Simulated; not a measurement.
## LiHg (Pm-3m): relaxing the cell for a phonon run

Aim: bring LiHg (Pm-3m) to small forces and stress, as phonons need.

Calculated with an electronic-structure code; DFT PBEsol, scalar-relativistic, plane waves, PAW; PAW set soft_1.

The database entry behind the starting cell differs from later determinations by our own check (0.1 to 0.3 % short, probably kX units), so it need not match the best structure at ambient conditions.

## Step 1: Set-up

Symmetry: Pm-3m, No. 221, cubic system. The conventional cell has a = 3.287 Å, b = 3.287 Å, c = 3.287 Å, α = 90.00°, β = 90.00°, γ = 90.00°. Nearest to Li lie 8 Hg at 2.85 Å. Nearest to Hg lie 8 Li at 2.85 Å. Farther neighbours are not listed.

As a file:

```cif
data_structure
_symmetry_space_group_name_H-M 'Pm-3m'
_symmetry_Int_Tables_number 221
_cell_length_a 3.2870
_cell_length_b 3.2870
_cell_length_c 3.2870
_cell_angle_alpha 90.000
_cell_angle_beta 90.000
_cell_angle_gamma 90.000
_cell_volume 35.51
loop_
_atom_site_label
_atom_site_type_symbol
_atom_site_symmetry_multiplicity
_atom_site_Wyckoff_symbol
_atom_site_fract_x
_atom_site_fract_y
_atom_site_fract_z
_atom_site_occupancy
Li1 Li 1 a 0.00000 0.00000 0.00000 1
Hg1 Hg 1 b 0.50000 0.50000 0.50000 1
```

## Step 2: Probe on a coarse mesh

First a cheap look: the gap decides the mesh and the occupations, the pressure tells how far the cell has to move.

Input file input.yaml:

```yaml
crystal:
  lattice:
    - [3.287, 0.0, 0.0]
    - [0.0, 3.287, 0.0]
    - [0.0, 0.0, 3.287]
  atoms:
    - { symbol: Li, position: [0.0, 0.0, 0.0] }
    - { symbol: Hg, position: [0.5, 0.5, 0.5] }
kpoints:
  mp_grid: { grid: [6, 6, 6] }
hamiltonian:
  xc: pbesol
  pseudopotentials: { kind: paw, paw: { folder: soft_1 }, xc_functional: pbe }
scf:
  occupations: { method: gaussian, width: 0.1 }
output:
  forces: true
  stress: true
  eigenvalues: true
```

Started as:

```sh
> dft run input.yaml --threads 4 --pin off --max-ram 10240MiB --backend cpu --events-out ev --progress --plain --runs-dir out
```

Numbers of over 12 decimals in the logs are rounded to 6 here.

The program printed:

```text
Engine: dft, aarch64-unknown-linux-gnu
Pseudopotentials: kind: paw
Pseudopotential: Li, paw, valence charge 3, recommended cutoff 420 eV (normal), soft_1/Li.paw
Pseudopotential: Hg, paw, valence charge 20, recommended cutoff 420 eV (normal), soft_1/Hg.paw
Functional definition: PBEsol
  exchange = pbesol_x
  correlation = pbesol_c
Crystal: 2 atoms, lattice volume = 35.514 Å³
[...]
--- Band table (eV; the first three rows and the last of 20) ---
  k-point 0: bands = [... 8 lower, 4.3863, 4.3863, 4.3863, 16.2362, 16.2362, 16.2362, 21.3397, 21.3397]
  k-point 1: bands = [... 8 lower, 4.2707, 4.2707, 4.3965, 14.0357, 16.8134, 16.8134, 21.2679, 21.9521]
  k-point 2: bands = [... 8 lower, 4.0520, 4.4170, 4.9354, 10.7768, 18.3996, 18.3996, 21.1005, 21.7897]
  k-point 19: bands = [... 8 lower, 4.8575, 4.8575, 12.1593, 13.4880, 13.4880, 13.4880, 16.2742, 16.2742]
[key lines of the parts left out:]
SCF converged after 7 iterations
Free energy (F): -13873.787889 eV
Fermi energy:    11.184681 eV
P = ⅓ Tr σ = -0.4057 GPa (-4.057 kbar)
```

Run time: 0.37 s. Hardware: 4 threads of Arm Neoverse V2, shared host; peak memory 0.28 GiB; 0.89 s of CPU time.

Numbers from this step:

| Item | Value |
| --- | --- |
| pressure | -0.4057 GPa |
| volume per atom | 17.76 Å³ |
| gap on the k-mesh | 0 eV |

The coarse mesh shows no gap and a pressure of -0.4 GPa.

## Step 3: Bringing the structure to rest

Harmonic phonons are second derivatives at a point where the forces vanish, and they are wanted at zero stress, so atoms and cell are relaxed first.

input.yaml, the sections that differ from step 2:

```yaml
kpoints:
  mp_grid: { grid: [12, 12, 12] }
output:
  forces: true
  stress: true
  eigenvalues: true
  write_density: true
  write_potential: true
  elf: true
  volumetric_format: npy
relax:
  adjacent_minimum: "off"
  f_tol: 0.005
  max_steps: 80
  cell: { stress_tol: 0.05 }
# crystal, hamiltonian, scf: as in step 2
```

The program printed:

```text
[...]
Crystal: 2 atoms, lattice volume = 35.514 Å³
Basis set: ecut = 420 eV, 739 PW (Γ), exchange–correlation on 48×48×48 points (8 copies of the dense FFT grid, shifted against one another)
Bands: 16, of which v1, the nominal top of the filled ones, is band 12 counted from 1 (11 counted from 0)
Symmetry: 48 space group operations
[...]
k-points: 84 of 1728
[...]
SCF iter   1: F=—  HF=-13874.372392 eV  |F-HF|=—  |Δ(HF+E_count)|=         —  Δρ=5.14e-2  dr2=1.63e0  ethr=3.10e-3  ⟨swp⟩=4.5  Hψ=5868  notcnv=0
[...]
SCF iter   7: F=-13873.815047 eV  HF=-13873.815047 eV  |F-HF|=3.64e-9  |Δ(HF+E_count)|=   1.15e-7  Δρ=2.91e-6  dr2=5.05e-9  ethr=4.35e-10  ⟨swp⟩=10.0  Hψ=7974  notcnv=0
SCF 1 converged in 7 iterations: F = -13873.815047 eV  dr2 = 5.05e-9
[...]
relax step   1: F+E_penalty+E_count = -13873.81504666 eV  Δ(F+E_penalty+E_count) = +0.000e0 eV  max|allowed force component| = 3.787e-29 eV/Å  Δτ_max = 0.0000 Å  P = -1.009 GPa  Ω = 35.514 Å³  (7 SCF iters, dr2 threshold 1.00e-7 eV, accepted)
Crystal: 2 atoms, lattice volume = 34.231 Å³
Basis set: ecut = 420 eV, 691 PW (Γ), exchange–correlation on 48×48×48 points (8 copies of the dense FFT grid, shifted against one another)
[...]
iter 1 solved again at ethr=1.75e-5 eV; its pass at ethr=3.10e-3 eV (dr2=4.03e-3 eV) is discarded
[...]
SCF iter   5: F=-13873.817917 eV  HF=-13873.817917 eV  |F-HF|=7.60e-10  |Δ(HF+E_count)|=   5.90e-8  Δρ=4.29e-6  dr2=2.65e-9  ethr=8.70e-10  ⟨swp⟩=9.0  Hψ=8834  notcnv=0
SCF 2 converged in 5 iterations: F = -13873.817917 eV  dr2 = 2.65e-9
relax step   2: F+E_penalty+E_count = -13873.81791680 eV  Δ(F+E_penalty+E_count) = -2.870e-3 eV  max|allowed force component| = 3.303e-30 eV/Å  Δτ_max = 0.0000 Å  P = +0.409 GPa  Ω = 34.231 Å³  energy of the carried Pulay correction = +2.495e-4 eV  (5 SCF iters, dr2 threshold 2.00e-7 eV, accepted)
Crystal: 2 atoms, lattice volume = 34.591 Å³
[...]
SCF iter   1: F=—  HF=-13873.818388 eV  |F-HF|=—  |Δ(HF+E_count)|=         —  Δρ=6.96e-4  dr2=3.15e-4  ethr=8.71e-7  ⟨swp⟩=2.0  Hψ=8060  notcnv=0
eigensolver tolerance schedule calibrated: the retry pair's looser diagonalisation under-reported the residual by θ = 0.36 (0.10/decade); ethr = c·dr2/N_el runs at the constant in force after the calibration composes with the one it found (an armed cap, an earlier calibration), c = 9.5e-2
[...]
SCF iter   2: F=—  HF=-13873.818289 eV  |F-HF|=—  |Δ(HF+E_count)|=   9.92e-5  Δρ=3.84e-4  dr2=3.17e-5  ethr=8.71e-7  ⟨swp⟩=2.0  Hψ=1890  notcnv=0
[...]
SCF iter   4: F=-13873.818275 eV  HF=-13873.818275 eV  |F-HF|=6.37e-10  |Δ(HF+E_count)|=   1.07e-6  Δρ=1.70e-5  dr2=5.17e-8  ethr=8.28e-10  ⟨swp⟩=6.5  Hψ=8399  notcnv=0
SCF 3 converged in 4 iterations: F = -13873.818275 eV  dr2 = 5.17e-8
relax step   3: F+E_penalty+E_count = -13873.81827451 eV  Δ(F+E_penalty+E_count) = -3.577e-4 eV  max|allowed force component| = 8.439e-30 eV/Å  Δτ_max = 0.0000 Å  P = -0.022 GPa  Ω = 34.591 Å³  energy of the carried Pulay correction = +1.786e-4 eV  (4 SCF iters, dr2 threshold 2.00e-7 eV, accepted)
[...]
SCF iter   5: F=-13873.818095 eV  HF=-13873.818095 eV  |F-HF|=1.82e-12  |Δ(HF+E_count)|=  1.46e-11  Δρ=7.76e-8  dr2=1.24e-12  ethr=1.00e-12  ⟨swp⟩=5.3  Hψ=5354  notcnv=0
SCF 4 converged in 5 iterations: F = -13873.818095 eV  dr2 = 1.24e-12
relax step   4: F+E_penalty+E_count = -13873.81809458 eV  Δ(F+E_penalty+E_count) = +1.799e-4 eV  max|allowed force component| = 9.458e-30 eV/Å  Δτ_max = 0.0000 Å  P = -0.022 GPa  Ω = 34.591 Å³  stress off target by 2.20e-2 GPa  SCF on the basis re-selected at this cell (its energy is not comparable with the rows above)  (5 SCF iters)
basis re-selected at this cell: Δ(F+E_penalty+E_count) = +1.799e-4 eV, ΔP = +0.000 GPa vs the last step (what re-selecting the basis moved, of the pressure what is left beyond the Pulay correction that the steps carried, after the strain that the cell walked since its last selection, with what the two solves' SCF thresholds leave and, on support functions, any second-order correction that the steps lacked; it is no m [...]
SCF converged after 5 iterations
Free energy (F): -13873.818095 eV
[...]
Internal energy: -13873.815765 eV  (E = F + TS)
E sigma→0 (E₀):  -13873.816930 eV
Entropy (-TS):   -0.002330 eV (-1.165 meV/atom)
Fermi energy:    11.490633 eV
[...]
--- Stress (GPa, compression-positive) ---
       -0.022009       0.000000      -0.000000
       -0.000000      -0.022009       0.000000
       -0.000000       0.000000      -0.022009
  P = ⅓ Tr σ = -0.0220 GPa (-0.220 kbar)
--- Band table (eV; the first three rows and the last of 84) ---
  k-point 0: bands = [... 8 lower, 4.7314, 4.7314, 4.7314, 16.6855, 16.6855, 16.6855, 21.8960, 21.8960]
  k-point 1: bands = [... 8 lower, 4.6981, 4.6981, 4.7343, 15.9694, 16.8368, 16.8368, 21.8711, 22.3926]
  k-point 2: bands = [... 8 lower, 4.6088, 4.6088, 4.7422, 14.4722, 17.2787, 17.2787, 21.7997, 22.6104]
  k-point 83: bands = [... 8 lower, 5.2252, 5.2252, 12.7150, 13.8923, 13.8923, 13.8923, 16.7603, 16.7603]
--- Relaxed structure (3 steps of the walk, 3 accepted, 1 SCFs on fresh bases) ---
  F+E_penalty+E_count = -13873.81809458 eV   max|allowed force component| = 9.458e-30 eV/Å   (the final SCF, on the basis selected at the relaxed cell)
  cell:  # Å, volume = 34.5910 Å³
    - [3.258275, 0, 0]
    - [0, 3.258275, 0]
    - [0, 0, 3.258275]
  atoms:
    - { symbol: Li, position: [0, 0, 0] }
    - { symbol: Hg, position: [0.5, 0.5, 0.5] }
```

It took 2.8 s on 4 threads; peak memory 0.35 GiB.

The steps of the relaxation:

```csv
step,energy less that of the first step (eV),largest force component (eV/Å),pressure (GPa),volume (Å³)
1,0.0000,0.0000,-1.01,35.51
2,-0.0029,0.0000,0.41,34.23
3,-0.0032,0.0000,-0.02,34.59
4*,-0.0030,0.0000,-0.02,34.59
```

Relaxation steps marked * repeat the geometry before them on a plane-wave basis chosen anew for their cell, so energy and pressure can jump there.

The run keeps the 48 symmetry operations that it works with, so distortions that break them were not tested.

```csv
"conventional cell, symmetrised",before,after,change
a (Å),3.287,3.258,-0.9 %
b (Å),3.287,3.258,-0.9 %
c (Å),3.287,3.258,-0.9 %
volume (Å³/atom),17.76,17.30,-2.6 %
```

The relaxed structure:

```xyz
2
Lattice="3.2583 0.0000 0.0000 0.0000 3.2583 0.0000 0.0000 0.0000 3.2583" Properties=species:S:1:pos:R:3 pbc="T T T"
Li    0.0000    0.0000    0.0000
Hg    1.6291    1.6291    1.6291
```

Numbers from this step:

```
pressure        : -0.02201 GPa
volume per atom : 17.30 Å³
```

Electrostatic potential energy in the ac plane at fractional y = 0.000, with atoms of Li within 0.2 Å of it. With pseudopotentials it is smooth inside the atoms' cores, unlike the true potential.

Ten even steps from '0' (-21 eV) to '9' (14 eV):
```
00147999999997410
01368999999998631
44688999999998864
77889999999999887
89999999999999999
99999999999999999
99999999999999999
99999999999999999
99999999999999999
99999999999999999
99999999999999999
89999999999999999
77889999999999887
44688999999998864
01368999999998631
00147999999997410
00047899999987400
```
Columns run along a (3.3 Å; values clipped at the 3rd and 97th percentile), rows up along c (3.3 Å). Atoms in or near the plane, at fractional coordinates: Li at (0.00, 0.00).

Valence density in the ac plane at fractional y = 0.000, with atoms of Li within 0.2 Å of it. It is the smooth field of the valence electrons, not physical close to the nuclei.

Values in e/Å³, 14 rows by 14 columns, each cell a mean:
```
6.2 3.7 0.9 0.1 0.1 0.1 0.1 0.1 0.1 0.1 0.1 0.2 1.2 4.2
1.8 1.0 0.3 0.1 0.1 0.1 0.1 0.1 0.1 0.1 0.1 0.1 0.3 1.2
0.2 0.1 0.1 0.1 0.1 0.1 0.1 0.1 0.1 0.1 0.1 0.1 0.1 0.2
0.1 0.1 0.1 0.1 0.1 0.1 0.1 0.1 0.1 0.1 0.1 0.1 0.1 0.1
0.1 0.1 0.1 0.1 0.1 0.1 0.1 0.1 0.1 0.1 0.1 0.1 0.1 0.1
0.1 0.1 0.1 0.1 0.1 0.1 0.2 0.2 0.2 0.1 0.1 0.1 0.1 0.1
0.1 0.1 0.1 0.1 0.1 0.1 0.2 0.2 0.2 0.1 0.1 0.1 0.1 0.1
0.1 0.1 0.1 0.1 0.1 0.1 0.2 0.2 0.2 0.1 0.1 0.1 0.1 0.1
0.1 0.1 0.1 0.1 0.1 0.1 0.1 0.1 0.1 0.1 0.1 0.1 0.1 0.1
0.1 0.1 0.1 0.1 0.1 0.1 0.1 0.1 0.1 0.1 0.1 0.1 0.1 0.1
0.2 0.1 0.1 0.1 0.1 0.1 0.1 0.1 0.1 0.1 0.1 0.1 0.1 0.1
1.5 0.8 0.2 0.1 0.1 0.1 0.1 0.1 0.1 0.1 0.1 0.1 0.3 0.9
5.4 3.2 0.8 0.1 0.1 0.1 0.1 0.1 0.1 0.1 0.1 0.1 1.0 3.7
9.0 5.4 1.5 0.2 0.1 0.1 0.1 0.1 0.1 0.1 0.1 0.2 1.8 6.2
```
Columns run along a (3.3 Å), rows up along c (3.3 Å). Atoms in or near the plane, at fractional coordinates: Li at (0.00, 0.00).

ELF in the ac plane at fractional y = 0.000, with atoms of Li within 0.2 Å of it. It is the smooth field of the valence electrons, not physical close to the nuclei.

Ten even steps from '_' (0.02) to '@' (0.99):
```
@@@@**______............______**@@
##**..______....::::....______..**
..________....::::::::....________
________....::::::::::::....______
______....::::::::::::::::....____
__......::::::::::::::::::::......
......::::::::::::::::::::::::....
....::::::::::::::::::::::::::::..
....::::::::::::::::::::::::::::..
......::::::::::::::::::::::::....
__......::::::::::::::::::::......
______....::::::::::::::::....____
________....::::::::::::....______
..________....::::::::....________
##**..______....::::....______..**
@@@@**______............______**@@
@@@@##..______........______..##@@
```
Columns run along a (3.3 Å), rows up along c (3.3 Å). Atoms in or near the plane, at fractional coordinates: Li at (0.00, 0.00).

In this step the volume went from 17.76 to 17.30 Å³/atom.

## Step 4: Tight relaxation

Phonons need a cell at rest on their own settings, so the relaxation is repeated with tight tolerances on forces and stress, using the mesh and the filling of the phonon run that follows.

input.yaml, the sections that differ from step 3:

```yaml
crystal:
  lattice:
    - [3.2582753632, 0.0, 0.0]
    - [0.0, 3.2582753632, 0.0]
    - [0.0, 0.0, 3.2582753632]
  atoms:
    - { symbol: Li, position: [0.0, 0.0, 0.0] }
    - { symbol: Hg, position: [0.5, 0.5, 0.5] }
scf:
  occupations: { method: methfessel_paxton, width: 0.2 }
output:
  forces: true
  stress: true
  eigenvalues: true
relax:
  adjacent_minimum: "off"
  f_tol: 0.001
  max_steps: 60
  cell: { stress_tol: 0.01 }
# kpoints, hamiltonian: as in step 3
```

The program printed:

```text
[...]
Crystal: 2 atoms, lattice volume = 34.591 Å³
Basis set: ecut = 420 eV, 691 PW (Γ), exchange–correlation on 48×48×48 points (8 copies of the dense FFT grid, shifted against one another)
Bands: 16, of which v1, the nominal top of the filled ones, is band 12 counted from 1 (11 counted from 0)
Symmetry: 48 space group operations
[...]
k-points: 84 of 1728
[...]
k-point 83: bands = [... 8 lower, 5.2384, 5.2384, 12.7343, 13.9063, 13.9063, 13.9063, 16.7769, 16.7769]
--- Relaxed structure (2 steps of the walk, 2 accepted, 1 SCFs on fresh bases) ---
[...]
cell:  # Å, volume = 34.5604 Å³
    - [3.257315, 0, 0.0]
    - [0, 3.257315, 0.0]
    - [0.0, 0.0, 3.257315]
  atoms:
    - { symbol: Li, position: [0, 0.0, 0] }
    - { symbol: Hg, position: [0.500000, 0.500000, 0.500000] }
[key lines of the parts left out:]
SCF converged after 5 iterations
Free energy (F): -13873.816324 eV
Fermi energy:    11.498423 eV
P = ⅓ Tr σ = 0.0093 GPa (0.093 kbar)
```

Wall time 2 s (4 threads); peak memory 0.34 GiB.

Little changed from the start: no atom moved by 0.005 Å and no cell edge by 0.1 %.

Numbers from this step:

* pressure: 0.009329 GPa
* volume per atom: 17.28 Å³

The forces vanish by symmetry and the pressure is 0.009 GPa, within the tolerances set. The cell now holds 17.28 Å³/atom.

## Step 5: Outcome

| Property | Result |
| --- | --- |
| space group after relaxation (within 0.01 Å) | Pm-3m |
| lattice constant a | 3.257 Å |
| lattice constant b | 3.257 Å |
| lattice constant c | 3.257 Å |
| volume per atom | 17.3 Å³ |

**Reading.** The forces vanish by symmetry and the pressure is 0.009 GPa, within the tolerances set. The cell now holds 17.28 Å³/atom. The relaxation keeps the symmetry of its start, so it says nothing on stability against lower symmetry. The runs are without spin polarisation, although the cell has an odd electron count. Spin-orbit coupling is left out, which can matter for the heavy elements here. The PAW files were made for PBE and serve the other functionals too.

[Logs are printed without paths, hosts, clocks, repeated set-up lines and the standing remarks that a program may print on its own settings, such as how far it seeks lower states.]

[Hosts, paths, dates, database ids (printed as entryN), source tags and the programs' standing remarks are cut or masked in the printed files.]
